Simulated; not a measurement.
# TlFe2Se2: checking a spin model with pencil and paper

The couplings of TlFe2Se2 come from one DFT run. What ordering temperature do they give in mean field, and can the program's values be reproduced by hand?

Program: an electronic-structure code. Level of theory: PBEsol with U = 4.5 eV on Fe d; plane-wave spin-polarised DFT, collinear, PAW, exchange couplings from one run's states; PAW set soft_1. Results are calculated unless marked as measured.

In doubt: couplings from runs with rigid moments are approximate, which bears on exchange couplings and what follows from them; warnings of the run leave room for a lower electronic state (in some of the runs), so energies may not be the lowest and differences between runs may mislead.

### Step 1. Starting point

Symmetry: I4/mmm, No. 139, tetragonal system. Conventional cell: a = 3.703 Å, b = 3.703 Å, c = 15.388 Å, α = 90.00°, β = 90.00°, γ = 90.00°. Tl has 8 Se at 3.42 Å and 4 Tl at 3.70 Å nearest. Fe has 4 Se at 2.48 Å and 4 Fe at 2.62 Å nearest. Nearest to Se lie 4 Fe at 2.48 Å and 4 Tl at 3.42 Å. Farther neighbours and most contacts between anions are not listed.

### Step 2. What the run gave

The input, input.yaml:

```yaml
crystal:
  lattice:
    - [-1.851346, 1.851346, 7.694233]
    - [3.702692, -3.702692, 15.388466]
    - [1.851346, 1.851346, -7.694233]
  atoms:
    - { symbol: Tl, position: [0.0, 0.0, 0.0] }
    - { symbol: Tl, position: [0.0, 0.5, 0.0] }
    - { symbol: Fe, position: [0.75, 0.125, 0.5], spin: 3.0 }
    - { symbol: Fe, position: [0.75, 0.625, 0.5], spin: -3.0 }
    - { symbol: Fe, position: [0.25, 0.375, 0.5], spin: 3.0 }
    - { symbol: Fe, position: [0.25, 0.875, 0.5], spin: -3.0 }
    - { symbol: Se, position: [0.642695, 0.3213475, 0.0] }
    - { symbol: Se, position: [0.642695, 0.8213475, 0.0] }
    - { symbol: Se, position: [0.357305, 0.1786525, 0.0] }
    - { symbol: Se, position: [0.357305, 0.6786525, 0.0] }
magnetization:
  spin_polarized: true
kpoints:
  mp_grid: { grid: [10, 5, 10] }
  band_path:
    path:
      - [0.0, 0.0, 0.0]
      - [-0.2644738653, 0.5289477305, -0.2644738653]
      - [-0.7355261347, -0.5289477305, 0.2644738653]
      - [-0.5, -1.0, 0.5]
      - [0.0, 0.0, 0.0]
      - [-0.5, -0.5, 0.5]
      - [-0.7427630674, -0.0144738653, 0.2572369326]
    npoints: 11
hamiltonian:
  xc: pbesol
  hubbard:
    sites: [{ species: Fe, l: d, u_eff: 4.5, starting_ns: occupation_matrices }]
    projectors: ortho-atomic
  pseudopotentials: { kind: paw, paw: { folder: soft_1 }, xc_functional: pbe }
scf:
  occupations: { method: fermi_dirac, width: 0.05 }
  lower_state_search: "off"
output:
  write_bands: true
  eigenstates:
    nscf_kmesh: { grid: [10, 5, 10] }
    top_band: c154
    exchange_couplings: { magnetic: [{ species: Fe }] }
checkpoint:
  read: ground.run
```

Command:

```sh
dft run input.yaml --threads 4 --pin off --max-ram 8192MiB --backend cpu --events-out ev --progress --plain --runs-dir out
```

Numbers of over 12 decimals in the logs are rounded to 6 here.

The log of the run:

```text
[...]
k-point 1 ↑: bands = [... 73 lower, 9.2515, 9.7301, 10.1443, 10.1967, 11.2881, 11.8715, 12.2129, 12.9873, ... 19 higher]
  k-point 2 ↑: bands = [... 73 lower, 8.8784, 9.5741, 10.0189, 10.2135, 11.2696, 12.1703, 12.7627, 12.9153, ... 19 higher]
  k-point 140 ↓: bands = [... 73 lower, 9.2491, 9.6559, 9.6719, 10.6247, 11.4595, 11.8179, 12.7349, 12.8951, ... 19 higher]
Occupation matrices written to <dir>
[key lines of the parts left out:]
SCF converged after 20 iterations
Magnetization: 0.0000 μB (77.0000 up, 77.0000 down)
Free energy (F): -62080.260922 eV
Fermi energy:    10.627593 eV
```

Elapsed: 10 min, on 4 threads of Arm Neoverse V2, shared host; peak memory 4.8 GiB.

No rotation is typed; constrained moments failed or did not fit here, and the run fell back to rigid ones.

This run about the antiferromagnetic state, at rigid moments, gave the couplings below. The convention is E = −Σ J_ij e_i·e_j over ordered pairs of unit vectors, so every pair counts twice and J > 0 favours parallel moments. The Fe atoms that carry the moments see the same couplings, so one of them stands for all; s is +1 for neighbours whose moment is parallel in this state and −1 for opposed ones.

```tsv
distance (Å)	neighbours z	s	J (meV)
2.62	2	+1	24.1
2.62	2	-1	-1.71
3.70	2	+1	-2.16
3.70	2	-1	-3.57
```

Shells beyond 3.70 Å are left out: from this cut on the running sum stays, over the next shells, within 2.5 % of the sum out to 10.7 Å, so closeness to the program's value is partly built in; the exercise shows the formula.

### Step 3. The molecular field

Replace the neighbours of one spin by their thermal mean, ⟨e_j⟩ = s_j m ẑ. Since each pair enters the energy twice, the spin feels E = −h e_z with h = 2 J₀ m and J₀ = Σ z s J. A classical unit vector in this field has m = L(h/k_BT), and the Langevin function starts as L(x) ≈ x/3. A solution with m ≠ 0 first appears where 2 J₀/(3 k_BT) = 1.

| distance (Å) | z × s × J | term (meV) | running J₀ (meV) | 2 J₀/3k_B (K) |
| --- | --- | --- | --- | --- |
| 2.62 | 2 × (+1) × (24.1) | 48.2 | 48.2 | 373 |
| 2.62 | 2 × (-1) × (-1.71) | 3.42 | 51.6 | 399 |
| 3.70 | 2 × (+1) × (-2.16) | -4.32 | 47.3 | 366 |
| 3.70 | 2 × (-1) × (-3.57) | 7.14 | 54.4 | 421 |

With k_B = 0.08617 meV/K: T = 2 × 54.44 / (3 × 0.08617) = 421 K. The program, summing all shells, gives 425 K.

### Step 4. A check against total energies

The energy of a collinear order is −Σ z s J a spin, with the signs s of that order. Summed by program over every pair out to 10.7 Å, against the free energies of self-consistent runs at a smearing of 0.05 eV (meV a magnetic atom, above «antiferro q=(0,1/2,0) +−+−»; q in fractions of the reciprocal vectors of the smallest cell):

| typed order | from the couplings | self-consistent | largest moment (μB) |
| --- | --- | --- | --- |
| ferro ++ | 18.3 | 4.95 | 3.03 |
| antiferro q=(0,0,1/2) +−+− | 39.3 | 12.2 | 2.98 |
| antiferro +− | 112 | 126 | 2.86 |

### Step 5. Outcome

| Item | Value |
| --- | --- |
| J₀ from the table | 54.4 meV |
| mean-field temperature by hand | 421 K |
| mean-field temperature of the program | 425 K |

In words: The table gives J₀ = 54.4 meV and a mean-field temperature of 421 K, 0.83 % from the program's value. Summed by distance, the neighbours at 2.62 Å support the order most, with 51.6 meV. The negative terms, 1 of 4, work against the order and lower J₀ by 4.32 meV together. The couplings miss the energies of the other orders by up to 271 %; leaving out the last 1 Å of pairs moves the sums by up to 0.492 meV. Couplings as large as those listed do not join the spins in all three directions, so the real order hangs on weaker ones, and an isotropic model of layers or chains alone would not order above 0 K. Fluctuations lower the estimate: 171 K by Tyablikov, against 425 K in mean field.

**Limits.** In sibling runs with other settings (the Hubbard U and strain; 2 of 2 at rigid moments) this order has 501 K in mean field; it is not, or not firmly, in 1 (U = 2.25 eV on Fe d). This exercise is set only for crystals whose listed pairs give the program's mean-field value within 4 %, so that agreement is no test of the method. Temperatures are for classical spins of fixed length. Couplings at rigid moments can miss size and sign. The cell is a computed entry of a database, at its computed volume; whether it is the phase that this substance takes at low temperature was not checked, so the results belong to this structure alone. Left out of this account: 1 Monte Carlo run that failed a check (kept pairs that miss the full mean field or do not join the spins in all directions, a cold end out of equilibrium, or a doubtful anisotropy). The program's own search for lower states was off in the run that this rests on. This state has no gap, for one spin at least. Whether the real crystal is a metal was not checked: correlation or a distortion that this level or cell lacks can open a gap in such compounds, and a U can create order in a metal.

[Logs and program files are shortened in this print: banners, set-up blocks, solver, clock and traceback lines can be left out without a mark of their own.]

[Logs are printed without paths, hosts, clocks, repeated set-up lines and the standing remarks that a program may print on its own settings, such as how far it seeks lower states.]

[Hosts, paths, dates, database ids (printed as entryN), source tags and the programs' standing remarks are cut or masked in the printed files.]

[Where a cell is said to come from a database of computed structures, the database is the Materials Project.]
